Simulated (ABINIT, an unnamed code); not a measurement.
# CaO2 (I4/mmm): changed settings of a GW run in ABINIT

Aim: change inputs of a GW run on CaO2 (I4/mmm) and see what moves.

Program: ABINIT 10.8.3. Level of theory: PBEsol and many-body steps on it, plane waves. Results are calculated unless marked as measured.

This is a report of a sequence of runs, with most program output left out.

### Step 1. Starting point

Symmetry: I4/mmm, No. 139, tetragonal system. Conventional cell: a = 3.280 Å, b = 3.280 Å, c = 6.715 Å, α = 90.00°, β = 90.00°, γ = 90.00°. Ca has 10 O at 2.44 to 2.61 Å nearest. Nearest to O lie 1 O at 1.50 Å and 5 Ca at 2.44 to 2.61 Å. Farther neighbours and most contacts between anions are not listed.

Structure file:

```cif
data_structure
_symmetry_space_group_name_H-M 'I4/mmm'
_symmetry_Int_Tables_number 139
_cell_length_a 3.2802
_cell_length_b 3.2802
_cell_length_c 6.7151
_cell_angle_alpha 90.000
_cell_angle_beta 90.000
_cell_angle_gamma 90.000
_cell_volume 72.25
loop_
_atom_site_label
_atom_site_type_symbol
_atom_site_symmetry_multiplicity
_atom_site_Wyckoff_symbol
_atom_site_fract_x
_atom_site_fract_y
_atom_site_fract_z
_atom_site_occupancy
Ca1 Ca 2 b 0.50000 0.50000 0.00000 1
O1 O 4 e 0.50000 0.50000 0.38795 1
```

The cell and positions are those that the Materials Project relaxed with its own functionals (PBE, PBE+U or r2SCAN), kept fixed.

### Step 2. Screening, 4×4×4 mesh, 34 bands, screening to 114.3 eV

This step: ABINIT 10.8.3; RPA screening on PBEsol, plane waves, norm-conserving pseudopotentials.

The RPA dielectric matrix is built and inverted for each q.

File run.abi:

```
acell 3*1.0 Angstrom
rprim 
  -1.640122151100 1.640122151100 3.357568460000
  1.640122151100 -1.640122151100 3.357568460000
  1.640122151100 1.640122151100 -3.357568460000
ntypat 2
znucl 20 8
natom 3
typat 1 2 2
xred 
  0.500000000000 0.500000000000 0.000000000000
  0.887950980000 0.887950980000 0.000000000000
  0.112049020000 0.112049020000 0.000000000000
pp_dirpath "pseudos"
pseudos "Ca.upf, O.upf"
ecut 36
ngkpt 4 4 4
nshiftk 1
shiftk 0 0 0
kptopt 1
chksymbreak 0
istwfk *1
occopt 1
irdwfk 1
optdriver 3
nband 34
ecuteps 4.2
inclvkb 2
awtr 1
symchi 1
indata_prefix "in"
outdata_prefix "out"
tmpdata_prefix "tmp"
```

The run is started by

```console
$ OMP_NUM_THREADS=1 mpirun -n 4 abinit run.abi > log
```

Elapsed: 2.1 min, on 4 MPI ranks of Arm Neoverse V2, shared host; peak memory 5.7 GiB; 8.3 min of CPU time.

Numbers from this step:

```yaml
eps_infinity_with_local_fields_on_this_mesh_along_the_program_s_q_direction: 3.325
the_same_without_local_fields: 3.593
plasma_frequency: 28.98 eV
plane_waves_in_the_screening_matrix: 105
```

Local fields lower ε∞ by 7 %. On a Γ-centred mesh this coarse the value itself is usually too large, while a short band sum pulls it down.

### Step 3. Base

The self-energy is evaluated for the states that the input lists, and the levels follow from it, in one-shot runs by the linearised quasiparticle equation.

This step: G0W0 on PBEsol, plane waves, norm-conserving pseudopotentials.

run.abi: that of step 2 with these lines changed.

```diff
@@ -24,8 +24,19 @@
 irdwfk 1
-optdriver 3
+optdriver 4
 nband 34
+gwcalctyp 0
+ecutsigx 36
+symsigma 1
+nkptgw 3
+kptgw 
+  0.5000000000 0.5000000000 0.5000000000
+  -0.2500000000 -0.2500000000 0.2500000000
+  0.0000000000 0.0000000000 0.0000000000
+bdgw 
+  10 13
+  10 13
+  10 13
 ecuteps 4.2
-inclvkb 2
-awtr 1
-symchi 1
+irdscr 1
+ppmodel 1
 indata_prefix "in"
```

It took 34 s on 4 MPI ranks; peak memory 7.8 GiB; 2.2 min of CPU time.

Numbers from this step:

| Quantity | Value |
| --- | --- |
| G0W0 gap on the points computed | 5.807 eV |
| starting gap on the mesh | 2.935 eV |
| k of the valence top | 0.5, 0.5, 0.5 |
| k of the conduction bottom | 0.5, 0.5, 0.5 |
| Z at the valence top | 0.797 |
| Z at the conduction bottom | 0.808 |
| least direct G0W0 gap on the computed points | 5.807 eV |

The gap on the mesh goes from 2.93 eV to 5.81 eV, a correction of +2.87 eV.

### Step 4. Smaller part of the screening matrix

run.abi: that of step 3 with these lines changed.

```diff
@@ -38,3 +38,3 @@
   10 13
-ecuteps 4.2
+ecuteps 1.1
 irdscr 1
```

Elapsed: 28 s, on 4 MPI ranks; peak memory 7.8 GiB.

This step gave:

```yaml
g0w0_gap_on_the_points_computed: 6.854 eV
starting_gap_on_the_mesh: 2.935 eV
k_of_the_valence_top: 0.5, 0.5, 0.5
k_of_the_conduction_bottom: 0.5, 0.5, 0.5
z_at_the_valence_top: 0.845
z_at_the_conduction_bottom: 0.847
least_direct_g0w0_gap_on_the_computed_points: 6.854 eV
```

### Step 5. Unknown plasmon-pole model

run.abi: that of step 4 with these lines changed.

```diff
@@ -38,5 +38,5 @@
   10 13
-ecuteps 1.1
+ecuteps 4.2
 irdscr 1
-ppmodel 1
+ppmodel 7
 indata_prefix "in"
```

It took 2.1 s on 4 MPI ranks; peak memory 0.15 GiB.

The run stopped with an error after 2.1 s.

The program's words: Wrong ppm%model: 7

The fault put into this input: unknown plasmon-pole model.

### Step 6. Side by side

Times are wall times on 4 MPI ranks of Arm Neoverse V2, shared host, good to a factor of about two. A run's time includes the screening step that it read.

```
                                 run   mesh  bands  screening cutoff (eV)  DFT gap (eV)  gap on the mesh (eV)  direct (eV)  ε∞ used     time
                                base  4×4×4     34                  114.3         2.935                 5.807        5.807     3.33  2.6 min
smaller part of the screening matrix  4×4×4     34                   29.9         2.935                 6.854        6.854     3.33  2.5 min
```

### Step 7. Outcome

| Property | Result |
| --- | --- |
| base | 5.807 eV |
| smaller part of the screening matrix | 6.854 eV |
| known limits | not at the basis limit; coarse k mesh |

What this shows: Smaller part of the screening matrix: +1.047 eV against base (keys changed: ecuteps). Bands and cutoff are finite, so the gap is not at the basis limit. The miss can reach some tenths of an eV and take either sign; the mesh is an error of its own. In the G0W0 runs levels were corrected at 3 k points alone, so a gap called «on the mesh» is the least over those, and an edge elsewhere would be missed. A denser mesh or path gives a starting gap of 2.76 eV: the GW mesh misses a band edge, so its gaps are not the fundamental one. The 4×4×4 mesh is coarse for this cell, which bears on the long-range parts of exchange and screening.

[Paths, hosts, dates, memory and timing lines, banners, echoed tables and standing remarks are left out of the program output.]

[Logs are printed without paths, hosts, clocks, repeated set-up lines and the standing remarks that a program may print on its own settings, such as how far it seeks lower states.]

[Runs of the session that timed out or met a known fault of the program may be left out.]

[Hosts, paths, dates, database ids (printed as entryN), source tags and the programs' standing remarks are cut or masked in the printed files.]

[G0W0 gaps are taken among the corrected bands and points alone; a level outside them can change the order at an edge.]

[Where the unnamed code stands beside ABINIT at settings called matched, ABINIT's density can come from a denser mesh and the files from another edition; pairs whose starting gaps differed by over 0.03 eV were left out, so agreement reads better than it is.]
